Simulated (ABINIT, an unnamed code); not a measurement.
# Mo (Im-3m): electron-phonon coupling, part 2 of 2

Wanted: the coupling constant λ of Mo (Im-3m) at ambient pressure.

ABINIT 10.8.3; DFT PBE, scalar-relativistic, plane waves, PseudoDojo norm-conserving pseudopotentials.

So far, electron-phonon coupling constant: step 10 (electron-phonon sums) 0.397; step 11 (integration Gaussian, broadening 0.005 Ha) 0.462. Also logarithmic mean frequency weighted by the coupling (K): step 10 266; step 11 266. The relaxed cell has a = 3.161 Å (conventional setting).

## (12) Coupling on the Fermi surface

The same sum with Gaussians of 0.27 eV shows how far λ hangs on the way of summing.

eph.abi reads:

```
# electron-phonon driver
optdriver 7
eph_task 1
getwfk_filepath "nscfo_WFK"
getddb_filepath "all_DDB"
getdvdb_filepath "all_DVDB"
ddb_ngqpt 6 6 6
eph_intmeth 1
eph_fsmear 0.01
eph_fsewin 0.15
symdynmat 0
dipdip 0
dipquad 0
quadquad 0
ph_ngqpt 18 18 18
ph_nqshift 1
ph_qshift 0.0 0.0 0.0
ph_intmeth 1
ph_smear 3.0 meV
ph_ndivsm 8
ph_nqpath 6
ph_qpath 
    0.0 0.0 0.0
    0.5 -0.5 0.5
    0.0 0.0 0.5
    0.0 0.0 0.0
    0.25 0.25 0.25
    0.5 -0.5 0.5
prtphdos 0

# basis, mesh and filling
ecut 36.0
ngkpt 24 24 24
nshiftk 1
shiftk 0.0 0.0 0.0
istwfk *1
occopt 7
tsmear 0.01
nband 13
nstep 100
diemac 1000000.0
prtebands 0
prtgsr 0

# cell and atoms
acell 5.173722897 5.173722897 5.173722897
rprim 
    -0.5773502692 0.5773502692 0.5773502692
    0.5773502692 -0.5773502692 0.5773502692
    0.5773502692 0.5773502692 -0.5773502692
ntypat 1
znucl 42
natom 1
typat 1
xred 
    0.0 0.0 0.0
pp_dirpath "./pseudo"
pseudos "Mo.upf"
```

On the command line:

```
$ OMP_NUM_THREADS=1 mpirun -n 16 abinit eph.abi > eph.log
```

Numbers from this step:

- electron-phonon coupling constant: 0.5266
- logarithmic mean frequency weighted by the coupling: 267.6 K

Couplings of single modes at the solved wavevectors; frequencies and widths converted from Hartree. Mode couplings, the first 40 of 45 rows:

```csv
q (fractions),mode,frequency (cm⁻¹),lambda,linewidth (GHz)
0.1667 0 0,1,76.4,0.1027,4.18
0.1667 0 0,2,93.8,0.1107,6.8
0.1667 0 0,3,145.5,0.0763,11.27
0.3333 0 0,1,144.5,0.1189,17.32
0.3333 0 0,2,164,0.0749,14.05
0.3333 0 0,3,228.9,0.1658,60.61
0.5 0 0,1,149.5,0.7427,115.8
0.5 0 0,2,198.3,0.0605,16.59
0.5 0 0,3,263.3,0.1053,50.9
0.1667 0.1667 0,1,141.7,0.1058,14.82
0.1667 0.1667 0,2,144.1,0.1656,24
0.1667 0.1667 0,3,210.9,0.0688,21.32
0.3333 0.1667 0,1,178.5,0.1932,42.92
0.3333 0.1667 0,2,197.5,0.0857,23.32
0.3333 0.1667 0,3,241.7,0.0883,35.97
0.3333 0.3333 0,1,209.2,0.0844,25.76
0.3333 0.3333 0,2,226.4,0.122,43.61
0.3333 0.3333 0,3,226.4,0.122,43.61
0.1667 0.1667 0.1667,1,190.8,0.0671,17.04
0.1667 0.1667 0.1667,2,190.8,0.0671,17.04
0.1667 0.1667 0.1667,3,225.4,0.1143,40.52
0.3333 0.1667 0.1667,1,201.2,0.1267,35.79
0.3333 0.1667 0.1667,2,214.7,0.1062,34.16
0.3333 0.1667 0.1667,3,232.1,0.14,52.6
-0.1667 0.1667 0.1667,1,107.8,0.0892,7.23
-0.1667 0.1667 0.1667,2,107.8,0.0892,7.23
-0.1667 0.1667 0.1667,3,203.6,0.0612,17.69
-0.3333 0.3333 0.1667,1,157.5,0.1767,30.56
-0.3333 0.3333 0.1667,2,166.9,0.2453,47.68
-0.3333 0.3333 0.1667,3,241.5,0.142,57.78
0.5 0.5 0.1667,1,163,0.5279,97.84
0.5 0.5 0.1667,2,217.2,0.0935,30.76
0.5 0.5 0.1667,3,249.7,0.1125,48.93
-0.3333 0.5 0.1667,1,188.1,0.3127,77.2
-0.3333 0.5 0.1667,2,204.7,0.1876,54.87
-0.3333 0.5 0.1667,3,246.2,0.14,59.2
-0.3333 0.3333 0.3333,1,181.8,0.4414,101.8
-0.3333 0.3333 0.3333,2,181.8,0.4414,101.8
-0.3333 0.3333 0.3333,3,257.1,0.2904,133.9
0.5 0.5 0.3333,1,183.9,0.5855,138.1
```

ω_log is not in the output file: it is worked out here from the mode couplings with the weights of the stars. The run also writes an interpolated α²F; it is smeared by 3 meV, which distorts soft spectra, and is not used here.

λ sums to 0.53 on the q mesh, where the acoustic modes at Γ count as zero, against 0.40 by tetrahedra; the strongest single coupling, 0.87, is that of mode 1 at q = (0.5 0.5 0.5).

## (13) The ways of summing compared

On a dense enough mesh, tetrahedra and narrow Gaussians give the same coupling.

λ by way of summing:

```csv
Fermi-surface sums,lambda (q mesh),ω_log (K)
tetrahedra,0.3966,265.9
Gaussian 0.005 Ha,0.4617,266.4
Gaussian 0.01 Ha,0.5266,267.6
```

An estimate of Tc was made after this but is left out: it hangs exponentially on λ, which these sums or this cell don't settle.

On the q mesh λ spans 0.40 to 0.53, so the value hangs on the way of summing and is not settled.

## (14) The same in the unnamed code

A second program on the same cell, potentials, cutoff and meshes tests the implementation of the phonon response, not its convergence. Its couplings are summed in its own way.

This step: DFT PBE, scalar-relativistic, plane waves, PseudoDojo norm-conserving pseudopotentials (unnamed code).

input.yaml reads:

```yaml
crystal:
  lattice:
    - [-1.5806789505, 1.5806789505, 1.5806789505]
    - [1.5806789505, -1.5806789505, 1.5806789505]
    - [1.5806789505, 1.5806789505, -1.5806789505]
  atoms:
    - { symbol: Mo, position: [0.0, 0.0, 0.0] }
kpoints:
  mp_grid: { grid: [12, 12, 12] }
hamiltonian:
  xc: pbe
  pseudopotentials: { kind: nc, accuracy: standard }
scf:
  occupations: { method: gaussian, width: 0.27211 }
output:
  eigenvalues: true
basis:
  ecutwfc: 979.61
phonons:
  method: dfpt
  qmesh: [6, 6, 6]
  temperatures: { t_max: 1000, t_step: 50 }
  qpath:
    path:
      - [[0.0, 0.0, 0.0], [0.5, -0.5, 0.5], [0.0, 0.0, 0.5], [0.0, 0.0, 0.0], [0.25, 0.25, 0.25], [0.5, -0.5, 0.5]]
      - [[0.25, 0.25, 0.25], [0.0, 0.0, 0.5]]
    npoints: 10
  electrical_resistivity: { temperatures: [77, 300], mesh: [24, 24, 24] }
```

On the command line:

```
$ dft run input.yaml --threads 16 --pin off --max-ram 32768MiB --backend cpu --events-out ev --progress --plain --runs-dir out
```

It took 4.4 min on 16 threads; peak memory 8.3 GiB.

Read from the output:

```
sum-rule residual before enforcement                               : 1.95e-4 eV/Å²
mean frequency                                                     : 191.6 cm⁻¹
Debye temperature (second moment)                                  : 365 K
logarithmic mean frequency                                         : 185.6 cm⁻¹
electron-phonon coupling constant                                  : 0.4420
logarithmic mean frequency weighted by the coupling                : 255.5 K
lowest mode on the q mesh (acoustic ones at the zone centre apart) : 76.36 cm⁻¹
zero-point energy per atom                                         : 35.64 meV
vibrational entropy at 300 K                                       : 28.75 J/(mol atoms K)
```

The alpha^2 F by phonon energy; read off at these points:

```csv
phonon energy (meV),alpha^2 F
1.0,0
2.0,1.0e-4
3.0,5.7e-4
4.0,0.00104
5.0,0.00174
6.0,0.00257
7.0,0.00363
8.0,0.00516
9.0,0.00718
10.0,0.00970
11.0,0.0128
12.0,0.0160
13.0,0.0201
14.0,0.0255
15.0,0.0336
16.0,0.0483
17.0,0.0741
18.0,0.170
19.0,0.338
20.0,0.411
21.0,0.450
22.0,0.573
22.5,0.653
23.0,0.441
24.0,0.384
25.0,0.301
26.0,0.243
27.0,0.168
28.0,0.296
29.0,0.393
30.0,0.448
30.3,0.524
31.0,0.0793
32.0,0.0105
```

## (15) Side by side: ABINIT PseudoDojo and the unnamed code, PseudoDojo

Worked out from the results:

```
root-mean-square difference             : 0.01 cm⁻¹
largest difference                      : 0.04 cm⁻¹
root-mean-square difference on the path : 0 cm⁻¹
largest difference on the path          : 0.1 cm⁻¹
```

The two runs side by side. Further quantities:

```csv
quantity,ABINIT PseudoDojo,"unnamed code, PseudoDojo"
λ,0.3966,0.442
ω_log (K),265.9,255.5
```

The interpolated bands of the two lie on top of each other.

At the solved wavevectors the largest difference (acoustic modes at Γ apart) is 0.02 % of the highest mode; λ differs by 10 %.

## (16) Summary of results

* space group after relaxation: Im-3m
* volume per atom: 15.8 Å³
* q mesh: 6×6×6
* lowest mode on the q mesh (acoustic ones at the zone centre apart): 76.4 cm⁻¹
* zero-point energy per atom: 35.6 meV
* heat capacity at 300 K: 23.2 J/(mol atoms K)
* vibrational entropy at 300 K: 28.7 J/(mol atoms K)
* electron-phonon coupling constant: 0.397
* logarithmic mean frequency weighted by the coupling: 265.9 K
* density of states at the Fermi level: 0.597 states/eV/cell
* imaginary modes on the q mesh: none
* largest difference from the unnamed code, PseudoDojo: 0.04 cm⁻¹

What this shows: These meshes don't fix the electron-phonon coupling of Mo (Im-3m): λ on the q mesh runs from 0.40 to 0.53 with the way of summing. Mo (Im-3m) is dynamically stable on the 6×6×6 mesh; its spectrum reaches 263 cm⁻¹. The base run prints -0.57 GPa, mostly the error of a finite basis; the relaxation, with a smoothed and higher cutoff, had brought the cell to rest. λ is 0.40 by tetrahedra on the dense mesh and 0.44 by the unnamed code's sums without a broadening; neither is converged in the meshes. ABINIT PseudoDojo and the unnamed code, PseudoDojo agree to 0.04 cm⁻¹ (0.02 % of the highest mode compared) on all solved modes but the acoustic ones at Γ. These are harmonic frequencies at zero temperature: anharmonic shifts and linewidths and thermal expansion are left out. In a metal the frequencies hang on the k mesh and the smearing, most of all near Kohn anomalies. The unnamed code warns that the cutoff lies 10 % under the one recommended for these files; agreement at one cutoff is not convergence.

[Host names and launcher messages were left out of these logs when they were recorded.]

[Logs are printed without paths, hosts, clocks, repeated set-up lines and the standing remarks that a program may print on its own settings, such as how far it seeks lower states.]

[Hosts, paths, dates, database ids (printed as entryN), source tags and the programs' standing remarks are cut or masked in the printed files.]
